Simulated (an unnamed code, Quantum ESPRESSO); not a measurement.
# GdB2 (P6/mmm): what goes wrong in a phonon run

Aim: a sound run on GdB2 (P6/mmm), then inputs with one fault each.

Program: Quantum ESPRESSO 7.5. Level of theory: DFT PBEsol, scalar-relativistic, plane waves, PseudoDojo norm-conserving, 4f in core pseudopotentials. Results are calculated unless marked as measured.

## 1. Starting point

Symmetry: P6/mmm, No. 191, hexagonal system. The conventional cell has a = 3.283 Å, b = 3.283 Å, c = 3.897 Å, α = 90.00°, β = 90.00°, γ = 120.00°. Nearest to Gd lie 12 B at 2.72 Å. Nearest to B lie 3 B at 1.90 Å and 6 Gd at 2.72 Å. Farther neighbours are not listed.

As a file:

```cif
data_structure
_symmetry_space_group_name_H-M 'P6/mmm'
_symmetry_Int_Tables_number 191
_cell_length_a 3.2827
_cell_length_b 3.2827
_cell_length_c 3.8972
_cell_angle_alpha 90.000
_cell_angle_beta 90.000
_cell_angle_gamma 120.000
_cell_volume 36.37
loop_
_atom_site_label
_atom_site_type_symbol
_atom_site_symmetry_multiplicity
_atom_site_Wyckoff_symbol
_atom_site_fract_x
_atom_site_fract_y
_atom_site_fract_z
_atom_site_occupancy
Gd1 Gd 1 a 0.00000 0.00000 0.00000 1
B1 B 2 d 0.33333 0.66667 0.50000 1
```

## 2. Self-consistent run for the response

The response is built on this ground state, so it is converged far tighter than an energy would need. Occupations are smeared.

scf.in reads:

```
&CONTROL
  calculation = 'scf'
  prefix      = 'x'
  outdir      = './tmp'
  pseudo_dir  = './pseudo'
  tprnfor     = .true.
  tstress     = .true.
/
&SYSTEM
  ibrav       = 4
  celldm(1)   = 6.20334795
  celldm(3)   = 1.18721144
  nat         = 3
  ntyp        = 2
  ecutwfc     = 68.0
  input_dft   = 'pbesol'
  occupations = 'smearing'
  smearing    = 'mv'
  degauss     = 0.02
/
&ELECTRONS
  conv_thr         = 1.0d-12
  mixing_beta      = 0.7
  electron_maxstep = 100
/
ATOMIC_SPECIES
 Gd    157.2500  Gd.upf
 B      10.8100  B.upf
ATOMIC_POSITIONS crystal
 Gd     0.000000000   0.000000000   0.000000000
 B      0.333333333   0.666666667   0.500000000
 B      0.666666667   0.333333333   0.500000000
K_POINTS automatic
 12 12 8 0 0 0
```

Launch:

```bash
$ OMP_NUM_THREADS=1 mpirun -n 8 pw.x -nk 8 -in scf.in > scf.out
```

Log:

```text
[banners, grids, parts of the stress and lines that vanish by symmetry left out]
Program PWSCF v.7.5
     IMPORTANT: XC functional enforced from input :
     Exchange-correlation= PBESOL
                           (   1   4  10   8   0   0   0)
[...]
kinetic-energy cutoff     =      68.0000  Ry
     charge density cutoff     =     272.0000  Ry
     scf convergence threshold =      1.0E-12
[...]
Exchange-correlation= PBESOL
                           (   1   4  10   8   0   0   0)
[...]
24 Sym. Ops., with inversion, found
[...]
number of k points=    95  Marzari-Vanderbilt smearing, width (Ry)=  0.0200
[...]
c_bands:  1 eigenvalues not converged
[...]
End of self-consistent calculation
[...]
the Fermi energy is    12.5916 ev
!    total energy              =     -94.89400118 Ry
[...]
convergence has been achieved in  11 iterations
[...]
atom    1 type  1   force =     0.00000000   -0.00000000    0.00000000
     atom    2 type  2   force =    -0.00000000    0.00000000    0.00000000
     atom    3 type  2   force =    -0.00000000   -0.00000000   -0.00000000
     Total force =     0.000000     Total SCF correction =     0.000000
[...]
total   stress  (Ry/bohr**3)                   (kbar)     P=       -0.29
[...]
XML data file, charge density, pseudopotentials, collected wavefunctions

   JOB DONE.
```

Wall time 8.7 s (8 MPI ranks of Arm Neoverse V2, shared host).

This step gave:

```yaml
volume_per_atom: 12.12 Å³
pressure: -0.02900 GPa
gap_on_the_k_mesh: 0 eV
```

The cell stands at -0.029 GPa, close enough for phonons.

## 3. Zone-centre response

At q = 0 one unit cell holds all displacements; symmetry groups them into irreducible representations that are solved one by one. With smeared occupations no response to a homogeneous field can be asked.

ph.in reads:

```
phonons
&INPUTPH
  prefix       = 'x'
  outdir       = './tmp'
  fildyn       = 'g.dyn'
  tr2_ph       = 1.0d-18
  alpha_mix(1) = 0.4
  nmix_ph      = 8
/
0.000000000 0.000000000 0.000000000
```

Launch:

```bash
$ OMP_NUM_THREADS=1 mpirun -n 8 ph.x -nk 8 -in ph.in > ph.out
```

Log:

```text
[banners, grids, parts of the stress and lines that vanish by symmetry left out]
[banner, memory and clock lines left out]
Program PHONON v.7.5

     ./tmp/x.save/

     IMPORTANT: XC functional enforced from input :
     Exchange-correlation= PBESOL
                           (   1   4  10   8   0   0   0)
     Any further DFT definition will be discarded
     Please, verify this is what you really want

     G-vector sticks info

     Reading collected, re-writing distributed wavefunctions in ./tmp/

     Number and degeneracy of irreps per q-point
       N         xq(1)         xq(2)         xq(3)   N irreps
       1   0.000000000   0.000000000   0.000000000       6
        1   2   1   1   2   2

     Calculation of q =    0.0000000   0.0000000   0.0000000

     phonons

     bravais-lattice index     =            4
     lattice parameter (alat)  =       6.2033  a.u.
     unit-cell volume          =     245.4354 (a.u.)^3
     number of atoms/cell      =            3
     number of atomic types    =            2
     kinetic-energy cut-off    =      68.0000  Ry
     charge density cut-off    =     272.0000  Ry
     convergence threshold     =      1.0E-18
     beta                      =       0.4000
     number of iterations used =            8
     Exchange-correlation= PBESOL
                           (   1   4  10   8   0   0   0)

     celldm(1)=    6.20335  celldm(2)=    0.00000  celldm(3)=    1.18721
     celldm(4)=    0.00000  celldm(5)=    0.00000  celldm(6)=    0.00000

     crystal axes: (cart. coord. in units of alat)
               a(1) = (  1.0000  0.0000  0.0000 )
               a(2) = ( -0.5000  0.8660  0.0000 )
               a(3) = (  0.0000  0.0000  1.1872 )

     reciprocal axes: (cart. coord. in units 2 pi/alat)
               b(1) = (  1.0000  0.5774 -0.0000 )
               b(2) = (  0.0000  1.1547  0.0000 )
               b(3) = (  0.0000 -0.0000  0.8423 )

     Atoms inside the unit cell:

     Cartesian axes

     site n.  atom      mass           positions (alat units)
        1  Gd    157.2500   tau(    1) = (    0.00000    0.00000    0.00000  )
        2  B      10.8100   tau(    2) = (   -0.00000    0.57735    0.59361  )
        3  B      10.8100   tau(    3) = (    0.50000    0.28868    0.59361  )

     Computing dynamical matrix for
                    q = (   0.0000000   0.0000000   0.0000000 )

     25 Sym.Ops. (with q -> -q+G )

     G cutoff =  265.1316  (  18567 G-vectors)     FFT grid: ( 36, 36, 40)

     number of k points=    95  Marzari-Vanderbilt smearing, width (Ry)=  0.0200
                       cart. coord. in units 2pi/alat
        k(    1) = (   0.0000000   0.0000000   0.0000000), wk =   0.0017361
        k(    2) = (   0.0000000   0.0000000   0.1052887), wk =   0.0034722
        k(    3) = (   0.0000000   0.0000000   0.2105775), wk =   0.0034722
        [... further k-points left out ...]

     PseudoPot. # 1 for Gd read from file:
     ./pseudo/Gd.upf
     Pseudo is Norm-conserving + core correction, Zval = 11.0
     Using radial grid of 1776 points,  7 beta functions with:
                l(1) =   0
                l(2) =   0
                l(3) =   1
                l(4) =   1
                l(5) =   2
                l(6) =   2
                l(7) =   3

     PseudoPot. # 2 for B  read from file:
     ./pseudo/B.upf
     Pseudo is Norm-conserving + core correction, Zval =  3.0
     Using radial grid of 1534 points,  4 beta functions with:
                l(1) =   0
                l(2) =   0
                l(3) =   1
                l(4) =   1

     Mode symmetry, D_6h(6/mmm) point group:

     Atomic displacements:
     There are    6 irreducible representations

     Representation     1      1 modes -  To be done

     Representation     2      2 modes -  To be done

     Representation     3      1 modes -  To be done

     Representation     4      1 modes -  To be done

     Representation     5      2 modes -  To be done

     Representation     6      2 modes -  To be done

     Alpha used in Ewald sum =   2.7000

     Representation #   1 mode #   1

     Self-consistent Calculation
      thresh= 1.000E-02 alpha_mix =  0.400 |ddv_scf|^2 =  5.881E-08
      thresh= 2.425E-05 alpha_mix =  0.400 |ddv_scf|^2 =  1.223E-08
      thresh= 1.106E-05 alpha_mix =  0.400 |ddv_scf|^2 =  1.787E-10
      thresh= 1.337E-06 alpha_mix =  0.400 |ddv_scf|^2 =  4.910E-13
      thresh= 7.007E-08 alpha_mix =  0.400 |ddv_scf|^2 =  4.895E-14
      thresh= 2.213E-08 alpha_mix =  0.400 |ddv_scf|^2 =  1.716E-17
      thresh= 4.142E-10 alpha_mix =  0.400 |ddv_scf|^2 =  4.884E-18
      thresh= 2.210E-10 alpha_mix =  0.400 |ddv_scf|^2 =  2.770E-21

     End of self-consistent calculation

     Convergence has been achieved

     Representation #   2 modes #   2   3

     Self-consistent Calculation
      thresh= 1.000E-02 alpha_mix =  0.400 |ddv_scf|^2 =  1.491E-07
      thresh= 3.862E-05 alpha_mix =  0.400 |ddv_scf|^2 =  1.757E-08
      thresh= 1.325E-05 alpha_mix =  0.400 |ddv_scf|^2 =  1.132E-10
      thresh= 1.064E-06 alpha_mix =  0.400 |ddv_scf|^2 =  2.397E-12
      thresh= 1.548E-07 alpha_mix =  0.400 |ddv_scf|^2 =  2.568E-13
      thresh= 5.068E-08 alpha_mix =  0.400 |ddv_scf|^2 =  1.675E-15
[...]
End of self-consistent calculation

     Convergence has been achieved

     Representation #   3 mode #   4

     Self-consistent Calculation
[...]
End of self-consistent calculation

     Convergence has been achieved

     Representation #   4 mode #   5

     Self-consistent Calculation
[...]
End of self-consistent calculation

     Convergence has been achieved

     Representation #   5 modes #   6   7

     Self-consistent Calculation
[...]
End of self-consistent calculation

     Convergence has been achieved

     Representation #   6 modes #   8   9

     Self-consistent Calculation
[...]
thresh= 3.433E-05 alpha_mix =  0.400 |ddv_scf|^2 =  2.716E-09
      thresh= 5.211E-06 alpha_mix =  0.400 |ddv_scf|^2 =  5.049E-12
      thresh= 2.247E-07 alpha_mix =  0.400 |ddv_scf|^2 =  1.582E-12
      thresh= 1.258E-07 alpha_mix =  0.400 |ddv_scf|^2 =  3.118E-15
      thresh= 5.584E-09 alpha_mix =  0.400 |ddv_scf|^2 =  1.638E-16
      thresh= 1.280E-09 alpha_mix =  0.400 |ddv_scf|^2 =  2.177E-17
      thresh= 4.666E-10 alpha_mix =  0.400 |ddv_scf|^2 =  9.001E-20

     End of self-consistent calculation

     Convergence has been achieved

     Number of q in the star =    1
     List of q in the star:
          1   0.000000000   0.000000000   0.000000000

     Diagonalizing the dynamical matrix

     q = (    0.000000000   0.000000000   0.000000000 )

 **************************************************************************
     freq (    1) =      -0.089067 [THz] =      -2.970942 [cm-1]
     freq (    2) =      -0.089067 [THz] =      -2.970942 [cm-1]
     freq (    3) =      -0.086532 [THz] =      -2.886397 [cm-1]
     freq (    4) =       9.918663 [THz] =     330.850970 [cm-1]
     freq (    5) =       9.918663 [THz] =     330.850970 [cm-1]
     freq (    6) =      10.260129 [THz] =     342.241058 [cm-1]
     freq (    7) =      16.736174 [THz] =     558.258659 [cm-1]
     freq (    8) =      16.736174 [THz] =     558.258659 [cm-1]
     freq (    9) =      18.001881 [THz] =     600.478100 [cm-1]
 **************************************************************************

     Mode symmetry, D_6h(6/mmm) point group:

     freq (   1-   2) =         -3.0  [cm-1]   --> E_1u            I
     freq (   3-   3) =         -2.9  [cm-1]   --> A_2u            I
     freq (   4-   5) =        330.9  [cm-1]   --> E_1u            I
     freq (   6-   6) =        342.2  [cm-1]   --> A_2u            I
     freq (   7-   8) =        558.3  [cm-1]   --> E_2g            R
     freq (   9-   9) =        600.5  [cm-1]   --> B_1g
```

Run time: 1.9 min. Hardware: 8 MPI ranks; 15 min of CPU time.

Read from the output:

- largest acoustic frequency at the zone centre before the sum rule: -2.97 cm⁻¹
- highest optical zone-centre mode (no LO-TO term): 600.5 cm⁻¹
- lowest optical zone-centre mode: 330.9 cm⁻¹

The acoustic modes at Γ come out as far as 3.0 cm⁻¹ from zero, where they should vanish, a small numerical error.

## 4. Ground state: the stress asked of a hybrid functional under k-point pools

A fault is put into the input on purpose.

Changes to scf.in since step 2:

```diff
@@ -15,3 +15,3 @@
   ecutwfc     = 68.0
-  input_dft   = 'pbesol'
+  input_dft   = 'pbe0'
   occupations = 'smearing'
@@ -21,5 +21,5 @@
 &ELECTRONS
-  conv_thr         = 1.0d-12
+  conv_thr         = 1.0d-10
   mixing_beta      = 0.7
-  electron_maxstep = 100
+  electron_maxstep = 60
 /
@@ -33,2 +33,2 @@
 K_POINTS automatic
- 12 12 8 0 0 0
+ 2 2 2 0 0 0
```

Launch:

```bash
$ OMP_NUM_THREADS=1 mpirun -n 8 pw.x -nk 4 -in scf.in > scf.out
```

Log:

```text
[banner, memory and clock lines left out]
Program PWSCF v.7.5

     IMPORTANT: XC functional enforced from input :
     Exchange-correlation= PBE0
                           (   6   4   8   4   0   0   0)
     EXX-fraction              =        0.25
     Any further DFT definition will be discarded
     Please, verify this is what you really want

     Message from routine setup :
     BEWARE: nonlinear core correction is not consistent with hybrid XC

 %%%%%%%%%%%%%%%%%%%%%%%%%%%%%%%%%%%%%%%%%%%%%%%%%%%%%%%%%%%%%%%%%%%%%%%%%%%%%%
     Error in routine setup (1):
     stress for hybrid functionals not available with pools
 %%%%%%%%%%%%%%%%%%%%%%%%%%%%%%%%%%%%%%%%%%%%%%%%%%%%%%%%%%%%%%%%%%%%%%%%%%%%%%

     stopping ...
[abort message of the MPI launcher left out]
[abort message of the MPI launcher left out]
```

Elapsed: 0.57 s, on 8 MPI ranks.

The program refused the input: “Error in routine setup (1): stress for hybrid functionals not available with pools”.

The fault: the stress asked of a hybrid functional under k-point pools.

Without stress or pools pw.x would run, but ph.x has no response for exact exchange either; displaced cells are the way.

## 5. Ground state: Gamma-only wave functions

A fault is put into the input on purpose.

Changes to scf.in since step 4:

```diff
@@ -15,3 +15,3 @@
   ecutwfc     = 68.0
-  input_dft   = 'pbe0'
+  input_dft   = 'pbesol'
   occupations = 'smearing'
@@ -32,3 +32,2 @@
  B      0.666666667   0.333333333   0.500000000
-K_POINTS automatic
- 2 2 2 0 0 0
+K_POINTS gamma
```

Launch:

```bash
$ OMP_NUM_THREADS=1 mpirun -n 8 pw.x -nk 1 -in scf.in > scf.out
```

Log:

```text
[banners, grids, parts of the stress and lines that vanish by symmetry left out]
[banner, memory and clock lines left out]
Program PWSCF v.7.5

[...]
Exchange-correlation= PBESOL
                           (   1   4  10   8   0   0   0)
[...]
kinetic-energy cutoff     =      68.0000  Ry
     charge density cutoff     =     272.0000  Ry
     scf convergence threshold =      1.0E-10
[...]
Exchange-correlation= PBESOL
                           (   1   4  10   8   0   0   0)
[...]
24 Sym. Ops., with inversion, found
[...]
number of k points=     1  Marzari-Vanderbilt smearing, width (Ry)=  0.0200
[...]
End of self-consistent calculation
[...]
the Fermi energy is    12.1037 ev
!    total energy              =     -94.17077990 Ry
[...]
convergence has been achieved in  16 iterations
[...]
atom    1 type  1   force =    -0.00000000   -0.00000000   -0.00000000
     atom    2 type  2   force =    -0.00000000   -0.00000000    0.00000000
     atom    3 type  2   force =     0.00000000    0.00000000   -0.00000000
     Total force =     0.000000     Total SCF correction =     0.000007
[...]
total   stress  (Ry/bohr**3)                   (kbar)     P=      373.85
[...]
XML data file, charge density, pseudopotentials, collected wavefunctions
```

It took 0.78 s on 8 MPI ranks.

The program raised no error, yet the settings are not those of a careful run.

The fault: Gamma-only wave functions; the pressure is 37.38 GPa against -0.02900 GPa in the sound run.

ph.x needs complex wavefunctions on a k mesh.

## 6. Zone-centre response: Gamma-only wave functions

The response is run on the faulty ground state of the step before.

It starts from a fresh copy of the ground state of step 5.

ph.in reads:

```
phonons
&INPUTPH
  prefix       = 'x'
  outdir       = './tmp'
  fildyn       = 'b.dyn'
  tr2_ph       = 1.0d-18
  alpha_mix(1) = 0.4
  nmix_ph      = 8
  niter_ph     = 50
/
0.000000000 0.000000000 0.000000000
```

Launch:

```bash
$ OMP_NUM_THREADS=1 mpirun -n 8 ph.x -nk 1 -in ph.in > ph.out
```

Log:

```text
[banner, memory and clock lines left out]
Program PHONON v.7.5

     ./tmp/x.save/

     IMPORTANT: XC functional enforced from input :
     Exchange-correlation= PBESOL
                           (   1   4  10   8   0   0   0)
     Any further DFT definition will be discarded
     Please, verify this is what you really want

     Reading collected, re-writing distributed wavefunctions in ./tmp/

 %%%%%%%%%%%%%%%%%%%%%%%%%%%%%%%%%%%%%%%%%%%%%%%%%%%%%%%%%%%%%%%%%%%%%%%%%%%%%%
     Error in routine phq_readin (1):
     cannot start from pw.x data file using Gamma-point tricks
 %%%%%%%%%%%%%%%%%%%%%%%%%%%%%%%%%%%%%%%%%%%%%%%%%%%%%%%%%%%%%%%%%%%%%%%%%%%%%%

     stopping ...
[abort message of the MPI launcher left out]
[abort message of the MPI launcher left out]
```

Run time: 0.6 s. Hardware: 8 MPI ranks.

The program refused the input: “Error in routine phq_readin (1): cannot start from pw.x data file using Gamma-point tricks”.

The fault: Gamma-only wave functions.

ph.x needs complex wavefunctions on a k mesh.

## 7. Results

- The stress asked of a hybrid functional under k-point pools (pw.x): refused: Error in routine setup (1): stress for hybrid functionals not available with pools
- Gamma-only wave functions (pw.x): ran to the end; the pressure is 37.38 GPa against -0.02900 GPa in the sound run
- Gamma-only wave functions (ph.x): refused: Error in routine phq_readin (1): cannot start from pw.x data file using Gamma-point tricks

An error message ends the chain for the stress asked of a hybrid functional under k-point pools and Gamma-only wave functions.

[Host names and launcher messages were left out of these logs when they were recorded.]

[Logs are printed without paths, hosts, clocks, repeated set-up lines and the standing remarks that a program may print on its own settings, such as how far it seeks lower states.]

[Hosts, paths, dates, database ids (printed as entryN), source tags and the programs' standing remarks are cut or masked in the printed files.]
